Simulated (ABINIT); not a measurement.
# InP (F-43m): G0W0 in ABINIT against the wavefunction cutoff in GW

Aim: move the wavefunction cutoff in GW of a G0W0 run on InP (F-43m) over a wide range.

Calculated with ABINIT 10.8.3; PBE and many-body steps on it, plane waves.

The database entry behind the starting cell differs from later determinations by our own check (0.1 to 0.3 % short, probably kX units), so it need not match the best structure at ambient conditions.

**1. Starting point**

Symmetry: F-43m, No. 216, cubic system. The conventional cell has a = 5.861 Å, b = 5.861 Å, c = 5.861 Å, α = 90.00°, β = 90.00°, γ = 90.00°. In has 4 P at 2.54 Å nearest. Nearest to P lie 4 In at 2.54 Å. Farther neighbours are not listed.

The cell and positions come from the Crystallography Open Database and are kept as given unless a step says otherwise.

**2. Screening, 4×4×4 mesh, 90 bands, screening to 163.3 eV**

This step: ABINIT 10.8.3; RPA screening on PBE, plane waves, norm-conserving pseudopotentials.

The RPA dielectric matrix is built and inverted for each q.

run.abi reads:

```
acell 3*1.0 Angstrom
rprim 
  -0.000000000000 2.930500000000 2.930500000000
  2.930500000000 -0.000000000000 2.930500000000
  2.930500000000 2.930500000000 -0.000000000000
ntypat 2
znucl 49 15
natom 2
typat 1 2
xred 
  0.000000000000 0.000000000000 0.000000000000
  0.250000000000 0.250000000000 0.250000000000
pp_dirpath "pseudos"
pseudos "In.upf, P.upf"
ecut 31
ngkpt 4 4 4
nshiftk 1
shiftk 0 0 0
kptopt 1
chksymbreak 0
istwfk *1
occopt 1
irdwfk 1
optdriver 3
nband 90
ecuteps 6
inclvkb 2
awtr 1
symchi 1
ecutwfn 9.3
indata_prefix "in"
outdata_prefix "out"
tmpdata_prefix "tmp"
```

The run is started by

```console
$ OMP_NUM_THREADS=1 mpirun -n 4 abinit run.abi > log
```

Log:

```text
.Version 10.8.3 of ABINIT. v10.8.2 released Aug 2026.

 Symmetries : space group F-4 3 m (#216); Bravais cF (face-center cubic)
[... echo of the input left out ...]
== DATASET  1 ==================================================================
-   mpi_nproc: 4, omp_nthreads: 1 (-1 if OMP is not activated)

--- !DatasetInfo
iteration_state: {dtset: 1, }
dimensions: {natom: 2, nkpt: 8, mband: 90, nsppol: 1, nspinor: 1, nspden: 1, mpw: 477, }
cutoff_energies: {ecut:   9.3, pawecutdg:  -1.0, }
electrons: {nelect:   1.80000000E+01, charge:   0.00000000E+00, occopt:   1.00000000E+00, tsmear:   1.00000000E-02, }

 SCREENING: Calculation of the susceptibility and dielectric matrices

 Based on a program developped by R.W. Godby, V. Olevano, G. Onida, and L. Reining.
 Incorporated in ABINIT by V. Olevano, G.-M. Rignanese, and M. Torrent.
.Using double precision arithmetic ; gwpc =  8

[... cell and pseudopotentials left out ...]
--------------------------------------------------------------------------------

 ==== K-mesh for the wavefunctions ====
 Number of points in the irreducible wedge :     8
[... list of points left out ...]
 Together with 24 symmetry operations and time-reversal symmetry
 yields    64 points in the full Brillouin Zone.

 ==== Q-mesh for the screening function ====
 Number of points in the irreducible wedge :     8
[... list of points left out ...]
 Together with 24 symmetry operations and time-reversal symmetry
 yields    64 points in the full Brillouin Zone.

 setmesh: FFT mesh size selected  =    20x   20x   20
          total number of points  =         8000

 vcoul_init : cutoff-mode = AUXILIARY_FUNCTION
 q-points for optical limit:   1
     1)      0.000010    0.000020    0.000030

- screening: taking advantage of time-reversal symmetry
- Maximum band index for partially occupied states nbvw = 9
- Remaining bands to be divided among processors   nbcw = 81
- Number of bands treated by each node ~20

 Number of electrons calculated from density =   17.2785; Expected =   18.0000
 average of density, n =  0.050869
 r_s =    1.6742
 omega_plasma =   21.7562 [eV]

 calculating chi0 at frequencies [eV] :
  1    0.000000E+00    0.000000E+00
  2    0.000000E+00    2.175620E+01

--------------------------------------------------------------------------------
  q-point number  1        q = ( 0.000000, 0.000000, 0.000000) [r.l.u.]
--------------------------------------------------------------------------------
[... chi0 elements left out ...]
 For q-point:  0.000010 0.000020 0.000030
  dielectric constant =  42.8155
  dielectric constant without local fields =  45.2557

  Average fulfillment of the sum rule on Im[epsilon] for q-point    1 :     78.69  [%]
[... wings left out ...]
  q-point number  2        q = ( 0.250000, 0.000000, 0.000000) [r.l.u.]
--------------------------------------------------------------------------------
[... chi0 elements left out ...]
  Average fulfillment of the sum rule on Im[epsilon] for q-point    2 :    118.03  [%]

 [... 6 further q-points ...]
```

Wall time 12 s (4 MPI ranks of Arm Neoverse V1, shared host); peak memory 0.37 GiB.

This step gave:

| Item | Value |
| --- | --- |
| ε∞ with local fields, on this mesh, along the program's q direction | 42.82 |
| the same without local fields | 45.26 |
| plasma frequency | 21.76 eV |
| plane waves in the screening matrix | 259 |

Local fields lower ε∞ by 5 %. On a Γ-centred mesh this coarse the value itself is usually too large, while a short band sum pulls it down.

**3. 9.3 Ha**

This step: G0W0 on PBE, plane waves, norm-conserving pseudopotentials.

Changes to run.abi since step 2:

```diff
@@ -23,8 +23,15 @@
 irdwfk 1
-optdriver 3
+optdriver 4
 nband 90
+gwcalctyp 0
+ecutsigx 9.3
+symsigma 1
+nkptgw 1
+kptgw 
+  0.0000000000 0.0000000000 0.0000000000
+bdgw 
+  7 13
 ecuteps 6
-inclvkb 2
-awtr 1
-symchi 1
+irdscr 1
+ppmodel 1
 ecutwfn 9.3
```

Log:

```text
.Version 10.8.3 of ABINIT. v10.8.2 released Aug 2026.

 Symmetries : space group F-4 3 m (#216); Bravais cF (face-center cubic)
[... echo of the input left out ...]
== DATASET  1 ==================================================================
-   mpi_nproc: 4, omp_nthreads: 1 (-1 if OMP is not activated)

--- !DatasetInfo
iteration_state: {dtset: 1, }
dimensions: {natom: 2, nkpt: 8, mband: 90, nsppol: 1, nspinor: 1, nspden: 1, mpw: 477, }
cutoff_energies: {ecut:   9.3, pawecutdg:  -1.0, }
electrons: {nelect:   1.80000000E+01, charge:   0.00000000E+00, occopt:   1.00000000E+00, tsmear:   1.00000000E-02, }

 SIGMA: Calculation of the GW corrections

 Based on a program developped by R.W. Godby, V. Olevano, G. Onida, and L. Reining.
 Incorporated in ABINIT by V. Olevano, G.-M. Rignanese, and M. Torrent.
.Using double precision arithmetic ; gwpc =  8

[... cell and pseudopotentials left out ...]
--------------------------------------------------------------------------------

 ==== K-mesh for the wavefunctions ====
 Number of points in the irreducible wedge :     8
[... list of points left out ...]
 Together with 24 symmetry operations and time-reversal symmetry
 yields    64 points in the full Brillouin Zone.

 ==== Q-mesh for screening function ====
 Number of points in the irreducible wedge :     8
[... list of points left out ...]
 Together with 24 symmetry operations and time-reversal symmetry
 yields    64 points in the full Brillouin Zone.

 vcoul_init : cutoff-mode = AUXILIARY_FUNCTION
 q-points for optical limit:   1
     1)      0.000010    0.000020    0.000030
 setmesh: FFT mesh size selected  =    24x   24x   24
          total number of points  =        13824

 Number of electrons calculated from density =   17.2785; Expected =   18.0000
 average of density, n =  0.050869
 r_s =    1.6742
 omega_plasma =   21.7562 [eV]

 === KS Band Gaps ===
  >>>> For spin  1
   Minimum direct gap =   0.7094 [eV], located at k-point      :   0.0000  0.0000  0.0000
   Fundamental gap    =   0.7094 [eV], Top of valence bands at :   0.0000  0.0000  0.0000
                                       Bottom of conduction at :   0.0000  0.0000  0.0000
 SIGMA fundamental parameters:
 PLASMON POLE MODEL  1
 number of plane-waves for SigmaX                  459
 number of plane-waves for SigmaC and W            259
 number of plane-waves for wavefunctions           459
 number of bands                                    90
 number of independent spin polarizations            1
 number of spinorial components                      1
 number of k-points in IBZ                           8
 number of q-points in IBZ                           8
 number of symmetry operations                      24
 number of k-points in BZ                           64
 number of q-points in BZ                           64
 number of frequencies for dSigma/dE                 9
 frequency step for dSigma/dE [eV]                0.25
 number of omega for Sigma on real axis              0
 max omega for Sigma on real axis  [eV]           0.00
 zcut for avoiding poles [eV]                     0.10

 EPSILON^-1 parameters (SCR file):
 dimension of the eps^-1 matrix on file            259
 dimension of the eps^-1 matrix used               259
 number of plane-waves for wavefunctions           459
 number of bands                                    90
 number of q-points in IBZ                           8
 number of frequencies                               2
 number of real frequencies                          1
 number of imag frequencies                          1

 matrix elements of self-energy operator (all in [eV])

 Perturbative Calculation

--- !SelfEnergy_ee
iteration_state: {dtset: 1, }
kpoint     : [   0.000,    0.000,    0.000, ]
spin       : 1
KS_gap     :    0.709
QP_gap     :    0.999
Delta_QP_KS:    0.289
data: !SigmaeeData |
     Band     E0 <VxcDFT>   SigX SigC(E0)      Z dSigC/dE  Sig(E)    E-E0       E
        7   4.474 -12.240 -13.843   1.283   0.772  -0.295 -12.488  -0.248   4.226
        8   4.474 -12.240 -13.843   1.283   0.772  -0.295 -12.488  -0.248   4.226
        9   4.474 -12.240 -13.843   1.283   0.772  -0.295 -12.488  -0.248   4.226
       10   5.183 -11.350  -7.546  -3.751   0.785  -0.273 -11.309   0.042   5.225
       11   8.562 -10.221  -6.369  -3.912   0.791  -0.264 -10.269  -0.048   8.514
       12   8.562 -10.221  -6.369  -3.912   0.791  -0.264 -10.269  -0.048   8.514
       13   8.562 -10.221  -6.369  -3.912   0.791  -0.264 -10.269  -0.048   8.514

== END DATASET(S) ==============================================================
================================================================================

 -outvars: echo values of variables after computation  --------
           etotal      0.0000000000E+00
            nband          90
             nkpt           8
          spgroup         216
 [... the other variables as echoed above ...]

 Calculation completed.
```

The job ended after 6.3 s (4 MPI ranks; peak memory 0.46 GiB).

This step gave:

```
G0W0 gap on the points computed              : 0.9990 eV
starting gap on the mesh                     : 0.7094 eV
k of the valence top                         : 0, 0, 0
k of the conduction bottom                   : 0, 0, 0
Z at the valence top                         : 0.772
Z at the conduction bottom                   : 0.785
least direct G0W0 gap on the computed points : 0.9990 eV
```

**4. Screening, 4×4×4 mesh, 90 bands, screening to 163.3 eV**

This step: RPA screening on PBE, plane waves, norm-conserving pseudopotentials.

Changes to run.abi since step 3:

```diff
@@ -23,16 +23,9 @@
 irdwfk 1
-optdriver 4
+optdriver 3
 nband 90
-gwcalctyp 0
-ecutsigx 9.3
-symsigma 1
-nkptgw 1
-kptgw 
-  0.0000000000 0.0000000000 0.0000000000
-bdgw 
-  7 13
 ecuteps 6
-irdscr 1
-ppmodel 1
-ecutwfn 9.3
+inclvkb 2
+awtr 1
+symchi 1
+ecutwfn 15.5
 indata_prefix "in"
```

Log:

```text
.Version 10.8.3 of ABINIT. v10.8.2 released Aug 2026.

 Symmetries : space group F-4 3 m (#216); Bravais cF (face-center cubic)
[... echo of the input left out ...]
== DATASET  1 ==================================================================
-   mpi_nproc: 4, omp_nthreads: 1 (-1 if OMP is not activated)

--- !DatasetInfo
iteration_state: {dtset: 1, }
dimensions: {natom: 2, nkpt: 8, mband: 90, nsppol: 1, nspinor: 1, nspden: 1, mpw: 998, }
cutoff_energies: {ecut:  15.5, pawecutdg:  -1.0, }
electrons: {nelect:   1.80000000E+01, charge:   0.00000000E+00, occopt:   1.00000000E+00, tsmear:   1.00000000E-02, }

 SCREENING: Calculation of the susceptibility and dielectric matrices

 Based on a program developped by R.W. Godby, V. Olevano, G. Onida, and L. Reining.
 Incorporated in ABINIT by V. Olevano, G.-M. Rignanese, and M. Torrent.
.Using double precision arithmetic ; gwpc =  8

[... cell and pseudopotentials left out ...]
--------------------------------------------------------------------------------

 ==== K-mesh for the wavefunctions ====
 Number of points in the irreducible wedge :     8
[... list of points left out ...]
 Together with 24 symmetry operations and time-reversal symmetry
 yields    64 points in the full Brillouin Zone.

 ==== Q-mesh for the screening function ====
 Number of points in the irreducible wedge :     8
[... list of points left out ...]
 Together with 24 symmetry operations and time-reversal symmetry
 yields    64 points in the full Brillouin Zone.

 setmesh: FFT mesh size selected  =    24x   24x   24
          total number of points  =        13824

 vcoul_init : cutoff-mode = AUXILIARY_FUNCTION
 q-points for optical limit:   1
     1)      0.000010    0.000020    0.000030

- screening: taking advantage of time-reversal symmetry
- Maximum band index for partially occupied states nbvw = 9
- Remaining bands to be divided among processors   nbcw = 81
- Number of bands treated by each node ~20

 Number of electrons calculated from density =   17.9243; Expected =   18.0000
 average of density, n =  0.052770
 r_s =    1.6539
 omega_plasma =   22.1590 [eV]

 calculating chi0 at frequencies [eV] :
  1    0.000000E+00    0.000000E+00
  2    0.000000E+00    2.215901E+01

--------------------------------------------------------------------------------
  q-point number  1        q = ( 0.000000, 0.000000, 0.000000) [r.l.u.]
--------------------------------------------------------------------------------
[... chi0 elements left out ...]
 For q-point:  0.000010 0.000020 0.000030
  dielectric constant =  42.8265
  dielectric constant without local fields =  45.2555

  Average fulfillment of the sum rule on Im[epsilon] for q-point    1 :     78.22  [%]
[... wings left out ...]
  q-point number  2        q = ( 0.250000, 0.000000, 0.000000) [r.l.u.]
--------------------------------------------------------------------------------
[... chi0 elements left out ...]
  Average fulfillment of the sum rule on Im[epsilon] for q-point    2 :    102.80  [%]

 [... 6 further q-points ...]
```

The job ended after 16 s (4 MPI ranks; peak memory 0.47 GiB; 65 s of CPU time).

This step gave:

```yaml
eps_infinity_with_local_fields_on_this_mesh_along_the_program_s_q_direction: 42.83
the_same_without_local_fields: 45.26
plasma_frequency: 22.16 eV
plane_waves_in_the_screening_matrix: 259
```

**5. 15.5 Ha**

The self-energy is evaluated for the states that the input lists, and the levels follow from it, in one-shot runs by the linearised quasiparticle equation.

This step: G0W0 on PBE, plane waves, norm-conserving pseudopotentials.

Changes to run.abi since step 4:

```diff
@@ -23,8 +23,15 @@
 irdwfk 1
-optdriver 3
+optdriver 4
 nband 90
+gwcalctyp 0
+ecutsigx 15.5
+symsigma 1
+nkptgw 1
+kptgw 
+  0.0000000000 0.0000000000 0.0000000000
+bdgw 
+  7 13
 ecuteps 6
-inclvkb 2
-awtr 1
-symchi 1
+irdscr 1
+ppmodel 1
 ecutwfn 15.5
```

Log:

```text
.Version 10.8.3 of ABINIT. v10.8.2 released Aug 2026.

 Symmetries : space group F-4 3 m (#216); Bravais cF (face-center cubic)
[... echo of the input left out ...]
== DATASET  1 ==================================================================
-   mpi_nproc: 4, omp_nthreads: 1 (-1 if OMP is not activated)

--- !DatasetInfo
iteration_state: {dtset: 1, }
dimensions: {natom: 2, nkpt: 8, mband: 90, nsppol: 1, nspinor: 1, nspden: 1, mpw: 998, }
cutoff_energies: {ecut:  15.5, pawecutdg:  -1.0, }
electrons: {nelect:   1.80000000E+01, charge:   0.00000000E+00, occopt:   1.00000000E+00, tsmear:   1.00000000E-02, }

 SIGMA: Calculation of the GW corrections

 Based on a program developped by R.W. Godby, V. Olevano, G. Onida, and L. Reining.
 Incorporated in ABINIT by V. Olevano, G.-M. Rignanese, and M. Torrent.
.Using double precision arithmetic ; gwpc =  8

[... cell and pseudopotentials left out ...]
--------------------------------------------------------------------------------

 ==== K-mesh for the wavefunctions ====
 Number of points in the irreducible wedge :     8
[... list of points left out ...]
 Together with 24 symmetry operations and time-reversal symmetry
 yields    64 points in the full Brillouin Zone.

 ==== Q-mesh for screening function ====
 Number of points in the irreducible wedge :     8
[... list of points left out ...]
 Together with 24 symmetry operations and time-reversal symmetry
 yields    64 points in the full Brillouin Zone.

 vcoul_init : cutoff-mode = AUXILIARY_FUNCTION
 q-points for optical limit:   1
     1)      0.000010    0.000020    0.000030
 setmesh: FFT mesh size selected  =    27x   27x   27
          total number of points  =        19683

 Number of electrons calculated from density =   17.9243; Expected =   18.0000
[...]
number of q-points in BZ                           64
 number of frequencies for dSigma/dE                 9
 frequency step for dSigma/dE [eV]                0.25
 number of omega for Sigma on real axis              0
 max omega for Sigma on real axis  [eV]           0.00
 zcut for avoiding poles [eV]                     0.10

 EPSILON^-1 parameters (SCR file):
 dimension of the eps^-1 matrix on file            259
 dimension of the eps^-1 matrix used               259
 number of plane-waves for wavefunctions           965
 number of bands                                    90
 number of q-points in IBZ                           8
 number of frequencies                               2
 number of real frequencies                          1
 number of imag frequencies                          1

 matrix elements of self-energy operator (all in [eV])

 Perturbative Calculation

--- !SelfEnergy_ee
iteration_state: {dtset: 1, }
kpoint     : [   0.000,    0.000,    0.000, ]
spin       : 1
KS_gap     :    0.709
QP_gap     :    0.962
Delta_QP_KS:    0.253
data: !SigmaeeData |
     Band     E0 <VxcDFT>   SigX SigC(E0)      Z dSigC/dE  Sig(E)    E-E0       E
        7   4.474 -12.504 -14.126   1.301   0.772  -0.295 -12.752  -0.248   4.225
        8   4.474 -12.504 -14.126   1.301   0.772  -0.295 -12.752  -0.248   4.225
        9   4.474 -12.504 -14.126   1.301   0.772  -0.295 -12.752  -0.248   4.225
       10   5.183 -11.280  -7.496  -3.779   0.786  -0.273 -11.276   0.004   5.188
       11   8.562 -10.221  -6.364  -3.926   0.790  -0.266 -10.276  -0.055   8.507
       12   8.562 -10.221  -6.364  -3.926   0.790  -0.266 -10.276  -0.055   8.507
       13   8.562 -10.221  -6.364  -3.926   0.790  -0.266 -10.276  -0.055   8.507

== END DATASET(S) ==============================================================
================================================================================

 -outvars: echo values of variables after computation  --------
           etotal      0.0000000000E+00
            nband          90
             nkpt           8
          spgroup         216
 [... the other variables as echoed above ...]

 Calculation completed.
```

The job ended after 6.6 s (4 MPI ranks; peak memory 0.54 GiB).

Numbers from this step:

| Item | Value |
| --- | --- |
| G0W0 gap on the points computed | 0.9630 eV |
| starting gap on the mesh | 0.7094 eV |
| k of the valence top | 0, 0, 0 |
| k of the conduction bottom | 0, 0, 0 |
| Z at the valence top | 0.772 |
| Z at the conduction bottom | 0.786 |
| least direct G0W0 gap on the computed points | 0.9630 eV |

The gap on the mesh goes from 0.71 eV to 0.96 eV, a correction of +0.25 eV.

**6. Screening, 4×4×4 mesh, 90 bands, screening to 163.3 eV**

This step: RPA screening on PBE, plane waves, norm-conserving pseudopotentials.

Changes to run.abi since step 5:

```diff
@@ -23,16 +23,9 @@
 irdwfk 1
-optdriver 4
+optdriver 3
 nband 90
-gwcalctyp 0
-ecutsigx 15.5
-symsigma 1
-nkptgw 1
-kptgw 
-  0.0000000000 0.0000000000 0.0000000000
-bdgw 
-  7 13
 ecuteps 6
-irdscr 1
-ppmodel 1
-ecutwfn 15.5
+inclvkb 2
+awtr 1
+symchi 1
+ecutwfn 23.2
 indata_prefix "in"
```

Log:

```text
.Version 10.8.3 of ABINIT. v10.8.2 released Aug 2026.

 Symmetries : space group F-4 3 m (#216); Bravais cF (face-center cubic)
[... echo of the input left out ...]
== DATASET  1 ==================================================================
-   mpi_nproc: 4, omp_nthreads: 1 (-1 if OMP is not activated)

--- !DatasetInfo
iteration_state: {dtset: 1, }
dimensions: {natom: 2, nkpt: 8, mband: 90, nsppol: 1, nspinor: 1, nspden: 1, mpw: 1837, }
cutoff_energies: {ecut:  23.2, pawecutdg:  -1.0, }
[...]
--------------------------------------------------------------------------------
[... chi0 elements left out ...]
 For q-point:  0.000010 0.000020 0.000030
  dielectric constant =  42.7956
  dielectric constant without local fields =  45.2223

  Average fulfillment of the sum rule on Im[epsilon] for q-point    1 :     78.56  [%]
[... wings left out ...]
  q-point number  2        q = ( 0.250000, 0.000000, 0.000000) [r.l.u.]
--------------------------------------------------------------------------------
[... chi0 elements left out ...]
  Average fulfillment of the sum rule on Im[epsilon] for q-point    2 :    102.82  [%]

 [... 6 further q-points ...]
```

Elapsed: 16 s, on 4 MPI ranks; peak memory 0.53 GiB.

This step gave:

* ε∞ with local fields, on this mesh, along the program's q direction: 42.80
* the same without local fields: 45.22
* plasma frequency: 22.20 eV
* plane waves in the screening matrix: 259

[end of part 1 of 2]

[Paths, hosts, dates, memory and timing lines, banners, echoed tables and standing remarks are left out of the program output.]

[Logs are printed without paths, hosts, clocks, repeated set-up lines and the standing remarks that a program may print on its own settings, such as how far it seeks lower states.]

[Runs of the session that timed out or met a known fault of the program may be left out.]

[Hosts, paths, dates, database ids (printed as entryN), source tags and the programs' standing remarks are cut or masked in the printed files.]

[G0W0 gaps are taken among the corrected bands and points alone; a level outside them can change the order at an edge.]

[Where the unnamed code stands beside ABINIT at settings called matched, ABINIT's density can come from a denser mesh and the files from another edition; pairs whose starting gaps differed by over 0.03 eV were left out, so agreement reads better than it is.]
